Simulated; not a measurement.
# Charge state 0 of As_H in MgH2 (P4_2/mnm), part 2 of 2

One charge state (0) of a substitutional impurity in MgH2 (P4_2/mnm), run in a cell of 96 host atoms with 1 H taken out and 1 As put in.

Plane-wave PAW DFT, PBE; relaxation and single points of a defect supercell.

So far. Step 2 (Relaxing the atoms, PBE): Among the atoms that came to bonding distance: H42–As93 1.53 Å (from 3.27).

## (3) Single point

Level of this step: plane-wave PAW DFT, PBE; single point of a neutral defect supercell on the structure relaxed with PBE.

Defect states can disperse in a cell of this size, so the energy is taken again at a 2×2×2 shifted mesh, on the relaxed structure. This run also reports how far each state near the gap is spread.

The sampling is now a 2×2×2 shifted mesh.

File q0.point/input.yaml:

```yaml
crystal:
  checkpoint: "../q0.relax.run"
  host: checkpoint
basis:
  ecutwfc: 420
  xc_grid: 2
hamiltonian:
  xc: pbe
kpoints:
  mp_grid: { grid: [2, 2, 2], shift: [0.5, 0.5, 0.5] }
scf:
  occupations: { method: fermi_dirac, width: 0.01 }
  max_iter: 100
output:
  forces: true
  eigenvalues: true
  charged_corrections:
    epsilon: [3.95, 3.95, 4.0]
    static_epsilon: [11.34, 11.34, 8.61]
    defect_position: [0.5, 0.5, 0.652214]
  eigenstates: { localisation: true }
  populations: true
  band_densities: [{ bands: [v1, v1] }, { bands: [c1, c1] }]
  write_density: true
  write_potential: true
  volumetric_format: npy
checkpoint:
  read: "../q0.relax.run"
  write: "../q0.point.run"
  compress: false
  write_wavefunctions: false
  write_every: 100000
```

The run is started by

```bash
dft run input.yaml --threads 4 --pin off --max-ram 6594MiB --backend cpu --events-out ev --progress --plain --runs-dir out
```

Numbers of over 12 decimals in the logs are rounded to 6 here.

Log:

```text
[...]
crystal.checkpoint: the structure is that of <dir>, a `relax` run, at its step 26: its result, under pbe at a charge of 0 e; 96 atoms read, 0 with a starting moment; crystal.structure_sha256 for this input is
[...]
Crystal: 96 atoms, lattice volume = 983.289 Å³
Basis set: ecut = 420 eV, 19225 PW (Γ), exchange–correlation on 150×150×180 points (8 copies of the dense FFT grid, shifted against one another)
Bands: 295, of which v1, the nominal top of the filled ones, is band 199 counted from 1 (198 counted from 0)
Symmetry: 1 space group operations
[...]
k-points: 4 of 8 (time reversal used)
[...]
Stability of the state it starts from, as read at its close in the unpolarized treatment: not read negative (Ritz values of 1 − χ₀K, real part plus size of imaginary part, from 1.1 to 1.4, by its mixing steps under no symmetry)
[...]
iter 1 solved again at ethr=1.02e-6 eV; its pass at ethr=3.10e-3 eV (dr2=4.05e-3 eV) is discarded
[...]
SCF iter   6: F=-67433.149507 eV  HF=-67433.149507 eV  |F-HF|=4.83e-9  |Δ(HF+E_count)|=   2.04e-7  Δρ=9.00e-7  dr2=8.28e-9  ethr=2.51e-11  ⟨swp⟩=16.8  Hψ=7962  notcnv=0
SCF 1 converged in 6 iterations: F = -67433.149507 eV  dr2 = 8.28e-9
[...]
SCF converged after 6 iterations
Free energy (F): -67433.149507 eV
[...]
Internal energy: -67433.149507 eV  (E = F + TS)
E sigma→0 (E₀):  -67433.149507 eV
Fermi energy:    4.602155 eV
[...]
--- Forces (eV/Å), atoms counted from 1 ---
  atom   1  Mg    -0.00332273    -0.01065908     0.00632111
  atom   2  Mg     0.00820069     0.00337068     0.00260765
  [... 11 atoms left out ...]
  atom  14  Mg     0.00985037    -0.03184950     0.00964720
  [... 5 atoms left out ...]
  atom  20  H     -0.01152105    -0.00427588    -0.00273221
  [... 21 atoms left out ...]
  atom  42  H     -0.00212112    -0.00440431    -0.03099163
  [... 28 atoms left out ...]
  atom  71  H     -0.01188491     0.00679250     0.00451530
  atom  72  H     -0.01451933     0.00514832    -0.00755010
  [... 6 atoms left out ...]
  atom  79  H     -0.00851342    -0.00771878     0.00301802
  [... 5 atoms left out ...]
  atom  85  Mg     0.00276358    -0.03560203    -0.01425355
  [... 1 atom left out ...]
  atom  87  Mg     0.04256350     0.00053992     0.00201150
  [... 1 atom left out ...]
  atom  89  H      0.00035487     0.00709623    -0.00514262
  [... 3 atoms left out ...]
  atom  93  As    -0.00012349     0.00126563     0.04539282
  [... 3 atoms left out ...]
  max |Σ_I F_I| component: 3.08e-6 eV/Å
--- Band table (eV) ---
[...]
[... further k-points left out ...]
--- Löwdin populations: 96 sites ---
  site symbol       q [e]
     0     Mg      8.5515
     1     Mg      8.5343
  [... 11 atoms left out ...]
    13     Mg      8.5502
  [... 5 atoms left out ...]
    19      H      1.6771
  [... 21 atoms left out ...]
    41      H      1.0527
  [... 28 atoms left out ...]
    70      H      1.6759
    71      H      1.6774
  [... 6 atoms left out ...]
    78      H      1.6790
  [... 5 atoms left out ...]
    84     Mg      8.5541
  [... 1 atom left out ...]
    86     Mg      8.5616
  [... 1 atom left out ...]
    88      H      1.6706
  [... 3 atoms left out ...]
    92     As     16.2982
  [... 3 atoms left out ...]
  spilling = 0.006615 (of n_electrons = 398.000000)
--- Band densities, each state counted as filled ---
  window                                       electrons  max residual (eV)  cut levels
  bands: [v1, v1]                               2.000000             2.6e-9           0
  bands: [c1, c1]                               2.000000             2.5e-4           0
```

Wall time 76 s (4 threads of Arm Neoverse V2, shared host); peak memory 4.9 GiB; 4.6 min of CPU time.

The column dr2 measures how far the density is from self-consistency, as an energy; F and HF (Harris–Foulkes) agree once it is small.

Under PBE at a 2×2×2 shifted mesh the largest force component on this structure is 0.05 eV/Å.

From eigenstates.tsv, first k-point; energies on the run's zero. The participation number counts the atoms that a state is spread over, of 96; bands count from 0.

```
spin  band  energy (eV)  occupation  participation  largest share on  share
both   193        1.912        2.00           45.9               H83   0.05
both   194        1.998        2.00           30.2               H24   0.10
both   195        2.032        2.00           47.0               H43   0.06
both   196        2.268        2.00            8.4              As93   0.33
both   197        2.304        2.00           25.3               H43   0.08
both   198        3.251        2.00            8.0              As93   0.31
both   199        5.968        0.00           77.8              Mg26   0.03
both   200        6.195        0.00           40.7              As93   0.09
both   201        6.229        0.00           63.9              As93   0.05
both   202        6.389        0.00           84.1              Mg52   0.02
both   203        6.740        0.00           85.5               H82   0.02
```

Under PBE at the first k-point of a 2×2×2 shifted mesh, the highest filled state is spread over 8 of 96 atoms, and the lowest empty one, 2.72 eV above it, is spread over 78 of 96 atoms.

Löwdin populations of the atoms near the centre, and their excess over far atoms of the same element, which can also hold differences between inequivalent host sites (the log counts sites from 0):

```
atom  distance from the centre (Å)  electrons  excess
As93                          1.64     16.298       -
Mg85                          2.15      8.554   0.008
Mg14                          2.15      8.550   0.004
 H42                          2.21      1.053  -0.633
Mg87                          2.29      8.562   0.015
 H89                          2.55      1.671  -0.015
 H71                          2.62      1.676  -0.010
 H20                          2.63      1.677  -0.009
```

Smooth density of the highest filled band in the ab plane at fractional z = 0.652, through the centre, with atoms of Mg and H and As within 0.45 Å of it.

Ten even steps from '0' (0.00 Å⁻³) to '9' (0.16 Å⁻³), each cell a mean:
```
0000000000000000000000000000000
0000000000000000000000000000000
0000000000000011000000000000000
0000000000000134200000000000000
0000000000000049520000000000000
0000000001210002310000000000000
0000000013554100000000000000000
0000000002699520000000000000000
0000000000227841000000000000000
0000000011102431000000000000000
0000000012321000000000000000000
0000000001221000000000000000000
0000011000000000000000000000000
0000012210000000000000000000000
0000001221000000000000000000000
0000000110000000000000000000000
0000000000000000000000000000000
0000000000000000000000000000000
0000000000000000000000000000000
0000000000000000000000000000000
0000000000000000000000000000000
0000000000000000000000000000000
0000000000000001000000000000000
0000000000000001000000000000000
```
Columns run along a (10.9 Å), rows up along b (10.9 Å). Atoms in or near the plane, at fractional coordinates: Mg at (0.12, 0.12), H at (0.48, 0.29), H at (0.00, 0.00), Mg at (0.13, 0.61), H at (0.49, 0.80), H at (0.98, 0.50), H at (0.28, 0.97), Mg at (0.63, 0.13), H at (0.97, 0.28), H at (0.49, 0.02), H at (0.77, 0.48), Mg at (0.62, 0.64), H at (0.99, 0.77), As at (0.38, 0.63) and more.

Smooth density of the lowest empty band in the ab plane at fractional z = 0.652, through the centre, with atoms of Mg and H and As within 0.45 Å of it.

Values in units of 1e-3 Å⁻³, 13 rows by 16 columns, each cell a mean:
```
0.8 0.8 1.2 1.0 0.7 1.2 1.8 1.3 0.4 0.7 1.3 1.1 0.5 1.2 2.0 1.6
1.1 0.8 0.9 1.0 1.2 1.9 2.5 1.8 0.5 0.4 0.9 1.2 1.4 2.4 3.0 2.1
0.6 1.1 1.2 0.9 0.9 1.4 1.5 1.9 1.3 0.8 1.0 1.1 1.4 2.3 2.9 1.5
1.7 3.0 3.2 1.8 1.6 2.4 1.0 0.6 1.9 2.4 2.9 2.0 0.9 1.3 1.9 1.6
2.9 3.3 5.1 4.4 5.0 4.9 2.4 1.5 3.2 3.2 3.5 3.1 1.0 0.4 0.9 1.8
2.0 1.9 2.7 3.6 2.8 6.4 4.9 1.6 4.4 5.2 3.7 2.8 1.1 0.5 0.5 1.0
1.2 1.6 2.3 1.8 0.5 1.8 3.2 1.3 2.2 4.1 3.8 1.6 0.8 1.5 1.8 1.9
1.0 0.9 1.4 1.5 1.2 1.5 1.7 1.2 1.2 1.7 1.9 1.1 1.1 2.4 2.8 2.0
0.7 0.8 1.0 1.3 1.5 1.9 1.5 0.7 0.6 0.9 1.1 1.1 1.4 2.1 1.9 1.0
1.2 1.4 1.2 0.8 0.8 1.3 1.2 0.6 0.9 1.6 1.5 0.9 0.7 1.2 1.3 1.1
2.8 2.5 2.8 2.2 1.0 0.9 0.9 0.9 1.7 2.2 3.0 2.3 0.6 0.5 1.0 1.9
2.3 1.8 2.2 2.5 1.1 0.7 0.6 0.7 1.3 1.4 2.1 2.6 1.0 0.3 0.4 1.2
1.3 1.8 1.9 1.7 0.7 0.7 1.0 1.0 0.9 1.5 2.1 2.1 0.9 0.5 0.6 0.5
```
Columns run along a (10.9 Å), rows up along b (10.9 Å). Atoms in or near the plane, at fractional coordinates: Mg at (0.12, 0.12), H at (0.48, 0.29), H at (0.00, 0.00), Mg at (0.13, 0.61), H at (0.49, 0.80), H at (0.98, 0.50), H at (0.28, 0.97), Mg at (0.63, 0.13), H at (0.97, 0.28), H at (0.49, 0.02), H at (0.77, 0.48), Mg at (0.62, 0.64), H at (0.99, 0.77), As at (0.38, 0.63) and more.

Electrostatic potential energy in the ab plane at fractional z = 0.652, through the centre, with atoms of Mg and H and As within 0.45 Å of it. With pseudopotentials it is smooth inside the atoms' cores, unlike the true potential.

Values in eV, 13 rows by 16 columns, each cell a mean:
```
 -2   6   6   3  -8   5   5   5   5   7   6   4  -9   5   5   2
  7   8   7   6   3   3   5   4   6   8   7   5   1   2   4   5
  5   8   7   6   3   2   4  -9 -10   7   7   4  -3  -4   3  -4
  2   4   5   6   3  -2   3   6   1  -5   0   3   2   2   4  -3
 -2 -19 -10   3  -5  -2  -4   1  -4 -34 -28   0   6   7   7   6
 -2 -26 -26  -1   0  -6  -6  -2   3 -11 -16   0   6   8   7   2
 -6   2   0   4   6   4   2   5   7   6   5   0  -3   6   5 -12
  6   7   7   4   4   6   6   7   7   7   7   4   0   4   4   5
  7   8   7   4  -2   0   4   4   7   8   7   3  -2   0   4   5
  5   6   7   4  -1  -2   2 -10   3   6   6   3   0   0   2 -11
 -1 -12  -3   3   4   5   6   6   0 -14  -7   3   5   6   6   5
 -3 -32 -28   0   7   8   8   6  -1 -30 -31  -1   7   8   8   6
 -9  -4  -7   2   6   7   6 -10 -11  -1  -6   2   5   7   7  -4
```
Columns run along a (10.9 Å; values clipped at the 3rd and 97th percentile), rows up along b (10.9 Å). Atoms in or near the plane, at fractional coordinates: Mg at (0.12, 0.12), H at (0.48, 0.29), H at (0.00, 0.00), Mg at (0.13, 0.61), H at (0.49, 0.80), H at (0.98, 0.50), H at (0.28, 0.97), Mg at (0.63, 0.13), H at (0.97, 0.28), H at (0.49, 0.02), H at (0.77, 0.48), Mg at (0.62, 0.64), H at (0.99, 0.77), As at (0.38, 0.63) and more.

From the caveats of place-levels on the PBE run of this state at a 2×2×2 shifted mesh, each cut to its opening words:

- charge 0: its alignment with the host at atomic sites is doubtful: a part of the defect, H at [0.2500, 0.7500, 0.5978], stands 3.27 Å off the defect's place or the [...]

## (4) What came out

| Item | Value |
| --- | --- |
| charge | 0 |
| total moment | none, the run has no spin polarisation |
| energy gained in the first finished relaxation of this state as set up | 9.76 eV, from the randomly displaced start |
| largest displacement from the ideal sites | 2.21 Å |
| neighbours of As93 | H 1.53, Mg 2.54, Mg 2.54, Mg 2.77, Mg 2.77, Mg 2.83, Mg 2.83, H 2.86, H 2.86 Å |
| move of As93 off its site | 1.64 Å |
| highest filled state at the first k-point | spread over 8 of 96 atoms |
| lowest empty state at the first k-point | 2.72 eV above it, spread over 78 of 96 atoms |

What this shows: At charge 0 the cell relaxes by 9.76 eV from its start (a figure that depends in part on that start) in its first finished relaxation; after the last one (PBE) atoms stand up to 2.21 Å from the ideal sites; at the first k-point the highest filled state is spread over 8 of 96 atoms and the lowest empty one lies 2.72 eV above it. place-levels (PBE) holds charge 0 at 0 μB (lowest) and 2 μB (1.52 eV over the lowest), and puts (0/−1) at 3.76 eV (no change of the lowest state) above the valence top, with a gap of 3.72 eV. The energy fell by 9.764 eV from the randomly displaced start; against the sites as typed, H42 ends farthest off, by 2.21 Å, once the mean shift is taken out. As93 ends 1.64 Å from where it was put, so the defect's name tells the start alone. What this leaves open: PBE makes the gap too small and tends to spread out bound carriers.

[Logs are printed without paths, hosts, clocks, repeated set-up lines and the standing remarks that a program may print on its own settings, such as how far it seeks lower states.]

[Hosts, paths, dates, database ids (printed as entryN), source tags and the programs' standing remarks are cut or masked in the printed files.]

[A defect's name tells the site on which it was built; relaxed atoms can leave that site.]

[For some hosts the program warned that the k-mesh of the response run may be too coarse for force constants and the static dielectric constant; such warnings are not shown here.]
